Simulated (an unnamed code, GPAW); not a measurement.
# In2SeS (model structure): what the settings do to the optical spectrum, part 2 of 2

Aim: to see which settings the spectrum of In2SeS (model structure) depends on. The structure is a model built here, which may or may not match a known phase. The cell is first relaxed with the unnamed code.

GPAW 26.7.0; DFT, PBE, plane-wave PAW (GPAW data sets), scalar-relativistic, RPA, optical limit.

So far. Step 3 (Ground state): There is a gap, 1.50 eV on this mesh (points off the mesh can give less), so no carriers' term is needed. Step 7 (Fewer bands): The static polarisability goes from 3.81 to 3.77 Å.

## Step 9: Scissors of 2 eV

The gap is opened by hand; the transitions move up and the static response falls.

df.py reads:

```python
from gpaw.response.df import DielectricFunction

df = DielectricFunction('full.gpw', frequencies={'type': 'nonlinear', 'domega0': 0.03, 'omega2': 8},
                        ecut=80,
                        eta=0.1,
                        nbands=67,
                        truncation='2D',
                        eshift=2,
                        txt='df.txt')
for direction in ['x']:
    df.get_polarizability(xc='RPA', direction=direction, filename=f'df_{direction}.csv')
```

Started as:

```sh
> OMP_NUM_THREADS=1 python df.py
```

Numbers of over 12 decimals in the logs are rounded to 6 here.

The log of the run:

```text
Using integrator: PointIntegrator
NonLinearFrequencyDescriptor(from 0.000 to 33.871 eV, 411 points)
Nonperiodic BCs:  [False False  True]
Using integrator: PointIntegrator
NonLinearFrequencyDescriptor(from 0.000 to 33.871 eV, 411 points)
Nonperiodic BCs:  [False False  True]

Calculating chi0 body with:
    Ground state adapter containing:
    Number of spins: 1
    Number of kpoints: 324
    Number of irreducible kpoints: 37
    Number of completely occupied states: 19
    Number of partially occupied states: 19

    Linear response parametrization:
    q_c: [0.0, 0.0, 0.0]
[...]
Calculating chi0 optical extensions with:
    Ground state adapter containing:
    Number of spins: 1
    Number of kpoints: 324
    Number of irreducible kpoints: 37
    Number of completely occupied states: 19
    Number of partially occupied states: 19

    Linear response parametrization:
    Number of frequency points: 411
    Planewave cutoff: 80.0
    Number of bands: 67
    Number of planewaves: 457
    Broadening (eta): 0.1
Integrating chi0 head and wings.

Symmetries of q_c:
    Direct symmetries (Uq -> q): 6
    Indirect symmetries (TUq -> q): 6
In total 12 allowed symmetries.

37 groups of equivalent kpoints. 88.580247% reduction.

Integral kind: spectral function wings
```

Numbers from this step:

| Quantity | Value |
| --- | --- |
| static polarisability along x | 2.721 Å |
| strongest absorbance peak | 6.612 eV |
| peak absorbance | 24.20 % |

The absorbance of the free sheet has structure finer than the step of the table below, so its rows give means over 0.5 eV, whole bins alone (the curve runs from 0 to 17.6 eV). Peaks (eV: height): base run 4.61: 18.2, 6.82: 15.7; scissors of 2 eV 6.60: 24.2, 8.83: 19.4.

The runs together. The absorbance of the free sheet by photon energy; means over each step:

| photon energy (eV) | base run (%) | scissors of 2 eV (%) |
| --- | --- | --- |
| 0.5 | 0.00821 | 0.00215 |
| 1.0 | 0.0378 | 0.00849 |
| 1.5 | 0.176 | 0.0204 |
| 2.0 | 0.970 | 0.0409 |
| 2.5 | 1.82 | 0.0764 |
| 3.0 | 4.72 | 0.147 |
| 3.5 | 9.48 | 0.438 |
| 4.0 | 14.0 | 1.95 |
| 4.5 | 17.7 | 3.25 |
| 5.0 | 14.2 | 7.66 |
| 5.5 | 12.3 | 14.1 |
| 6.0 | 13.3 | 19.7 |
| 6.5 | 14.2 | 23.7 |
| 7.0 | 12.8 | 19.1 |
| 7.5 | 10.1 | 16.3 |
| 8.0 | 8.89 | 17.2 |
| 8.5 | 7.01 | 18.0 |
| 9.0 | 6.40 | 16.1 |
| 9.5 | 6.69 | 12.7 |
| 10.0 | 7.12 | 11.1 |
| 10.5 | 5.50 | 8.75 |
| 11.0 | 5.12 | 7.90 |
| 11.5 | 4.33 | 8.21 |
| 12.0 | 3.44 | 8.65 |
| 12.5 | 3.05 | 6.70 |
| 13.0 | 2.84 | 6.21 |
| 13.5 | 2.79 | 5.23 |
| 14.0 | 2.53 | 4.14 |
| 14.5 | 2.70 | 3.65 |
| 15.0 | 2.92 | 3.37 |
| 15.5 | 3.10 | 3.30 |
| 16.0 | 3.14 | 2.98 |
| 16.5 | 3.31 | 3.19 |
| 17.0 | 2.89 | 3.44 |

The static polarisability goes from 3.81 to 2.72 Å and the strongest peak goes from 4.62 to 6.61 eV.

## Step 10: Coarser mesh, 12×12×1

The spectrum is a sum over the zone, so the mesh is the first thing to converge.

This step: DFT, PBE, plane-wave PAW (GPAW data sets), scalar-relativistic, bands at fixed density (GPAW 26.7.0).

nscf.py reads:

```python
from ase.dft.bandgap import bandgap
from gpaw import GPAW, FermiDirac

calc = GPAW('gs.gpw').fixed_density(kpts={'size': (12, 12, 1), 'gamma': True}, nbands=73, convergence={'bands': 67},
                                    occupations=FermiDirac(0.001), txt='nscf.txt')
print('gap (eV)', bandgap(calc, output=None)[0])
print('direct gap (eV)', bandgap(calc, direct=True, output=None)[0])
print('top band over the Fermi level (eV)', min(calc.get_eigenvalues(kpt=k)[66] for k in range(len(calc.get_ibz_k_points()))) - calc.get_fermi_level())
calc.write('full.gpw', mode='all')
```

Started as:

```sh
> OMP_NUM_THREADS=1 python nscf.py
```

The log of the run:

```text
Diagonalizing LCAO Hamiltonian
Converting LCAO to pw mode
convergence criteria:
- Maximum integral of absolute [eigenst]ate change: 4e-08 eV^2 / valence electron
maximum number of iterations: 150

SCF iterations
|iter     |      energy | eigst |  dens |
|iter:   1||             | +3.45 |       |
|iter:   2||             | +2.09 |       |
|iter:   3||             | +1.19 |       |
[...]
|iter:  20||             | -6.92 |       |
|iter:  21||             | -7.29 |       |
|iter:  22||             | -7.58c|       |
SCF steps: 22
  __  _  _
 | _ |_)|_||  |
 |__||  | ||/\| - 26.7.0

Versions:
  Python: 3.12.14
  ASE:    3.29.0
  Numpy:  2.5.5
  Scipy:  1.18.1
  Libxc:  7.0.0

Input parameters:
  mode=PW(ecut=450.000000),
  convergence={'bands': 67},
  gpts=array([ 20,  20, 105]),
  kpts=MonkhorstPack(size=(12, 12, 1), gamma=True),
  maxiter=150,
  nbands=73,
  occupations=Occupations(name='fermi-dirac', width=0.001, fixmagmom=False),
  parallel={},
  xc=XC(name='PBE')

--- standard output ---
gap (eV) 1.495885
direct gap (eV) 1.579434
top band over the Fermi level (eV) 17.873498
```

## Step 11: Dielectric function on the coarser mesh, 12×12×1

This step: DFT, PBE, plane-wave PAW (GPAW data sets), scalar-relativistic, RPA, optical limit (GPAW 26.7.0).

Changes to df.py since step 9:

```diff
@@ -7,3 +7,2 @@
                         truncation='2D',
-                        eshift=2,
                         txt='df.txt')
```

Started as:

```sh
> OMP_NUM_THREADS=1 python df.py
```

The log of the run:

```text
Using integrator: PointIntegrator
NonLinearFrequencyDescriptor(from 0.000 to 33.871 eV, 411 points)
Nonperiodic BCs:  [False False  True]
Using integrator: PointIntegrator
NonLinearFrequencyDescriptor(from 0.000 to 33.871 eV, 411 points)
Nonperiodic BCs:  [False False  True]

Calculating chi0 body with:
    Ground state adapter containing:
    Number of spins: 1
    Number of kpoints: 144
    Number of irreducible kpoints: 19
    Number of completely occupied states: 19
    Number of partially occupied states: 19

    Linear response parametrization:
    q_c: [0.0, 0.0, 0.0]
[...]
Calculating chi0 optical extensions with:
    Ground state adapter containing:
    Number of spins: 1
    Number of kpoints: 144
    Number of irreducible kpoints: 19
    Number of completely occupied states: 19
    Number of partially occupied states: 19

    Linear response parametrization:
    Number of frequency points: 411
    Planewave cutoff: 80.0
    Number of bands: 67
    Number of planewaves: 457
    Broadening (eta): 0.1
Integrating chi0 head and wings.

Symmetries of q_c:
    Direct symmetries (Uq -> q): 6
    Indirect symmetries (TUq -> q): 6
In total 12 allowed symmetries.

19 groups of equivalent kpoints. 86.805556% reduction.

Integral kind: spectral function wings
```

Read-outs, printed or worked out from the files:

```
static polarisability along x : 3.817 Å
```

The sum runs over mesh points 0.15 Å⁻¹ apart with no interpolation, so peaks are partly noise of the mesh and static values carry its error.

The absorbance of the free sheet has structure finer than the step of the table below, so its rows give means over 0.5 eV, whole bins alone (the curve runs from 0 to 17.6 eV). Peaks (eV: height): base run 4.61: 18.2, 6.82: 15.7; dielectric function on the coarser mesh, 12×12×1 3.64: 13.5, 4.56: 19.6, 6.60: 15.9.

The runs together. Table of absorbance of the free sheet by photon energy; means over each step:

| photon energy (eV) | base run (%) | dielectric function on the coarser mesh, 12×12×1 (%) |
| --- | --- | --- |
| 0.5 | 0.00821 | 0.00836 |
| 1.0 | 0.0378 | 0.0391 |
| 1.5 | 0.176 | 0.222 |
| 2.0 | 0.970 | 0.953 |
| 2.5 | 1.82 | 1.73 |
| 3.0 | 4.72 | 5.00 |
| 3.5 | 9.48 | 9.67 |
| 4.0 | 14.0 | 13.5 |
| 4.5 | 17.7 | 18.0 |
| 5.0 | 14.2 | 14.0 |
| 5.5 | 12.3 | 12.2 |
| 6.0 | 13.3 | 13.2 |
| 6.5 | 14.2 | 14.8 |
| 7.0 | 12.8 | 12.2 |
| 7.5 | 10.1 | 10.5 |
| 8.0 | 8.89 | 8.64 |
| 8.5 | 7.01 | 7.07 |
| 9.0 | 6.40 | 6.34 |
| 9.5 | 6.69 | 6.72 |
| 10.0 | 7.12 | 7.16 |
| 10.5 | 5.50 | 5.43 |
| 11.0 | 5.12 | 5.24 |
| 11.5 | 4.33 | 4.30 |
| 12.0 | 3.44 | 3.32 |
| 12.5 | 3.05 | 3.20 |
| 13.0 | 2.84 | 2.72 |
| 13.5 | 2.79 | 2.84 |
| 14.0 | 2.53 | 2.53 |
| 14.5 | 2.70 | 2.66 |
| 15.0 | 2.92 | 2.99 |
| 15.5 | 3.10 | 2.99 |
| 16.0 | 3.14 | 3.25 |
| 16.5 | 3.31 | 3.23 |
| 17.0 | 2.89 | 2.94 |

The static polarisability hardly moves (3.810 to 3.817 Å).

## Step 12: Runs side by side

Missteps, static runs and runs along another axis are left out of this table.

The runs compared:

| no. | run | static polarisability along x (Å) |
| --- | --- | --- |
| 1 | dielectric function, RPA | 3.810 |
| 2 | fewer bands | 3.770 |
| 3 | scissors of 2 eV | 2.721 |
| 4 | dielectric function on the coarser mesh, 12×12×1 (k not converged) | 3.817 |

## Step 13: What came out

| Property | Result |
| --- | --- |
| static polarisability along x | 3.81 Å |
| strongest absorbance peak | 4.62 eV |
| peak absorbance | 18.2 % |

What this shows: The static polarisability, missteps apart, moves most in “scissors of 2 eV” (-29 %) and “fewer bands” (-1 %). It changes by under 1 % in “dielectric function on the coarser mesh, 12×12×1”. In the base run the highest peak of the absorbance is 18.2 % of normally incident light, at 4.62 eV (E ∥ x, up to 18 eV). Across the runs of step 12 the static polarisability along x runs from 2.72 Å (scissors of 2 eV) to 3.82 Å (dielectric function on the coarser mesh, 12×12×1 (k not converged)). Excitons and phonon-assisted transitions are missing; PBE gaps are as a rule too small, which pulls the onset down and the polarisability up. Spin-orbit coupling is left out although heavy atoms are present. The sum runs over mesh points, so small or evenly spaced maxima can still be ripples of the mesh. The curves end at 18 eV, about where the summed bands run out. GPAW gives the polarisability directly, with the Coulomb interaction cut off across the sheet.

[Machine, clock and banner lines and Python warnings are left out of the logs.]

[Logs are printed without paths, hosts, clocks, repeated set-up lines and the standing remarks that a program may print on its own settings, such as how far it seeks lower states.]

[Hosts, paths, dates, database ids (printed as entryN), source tags and the programs' standing remarks are cut or masked in the printed files.]
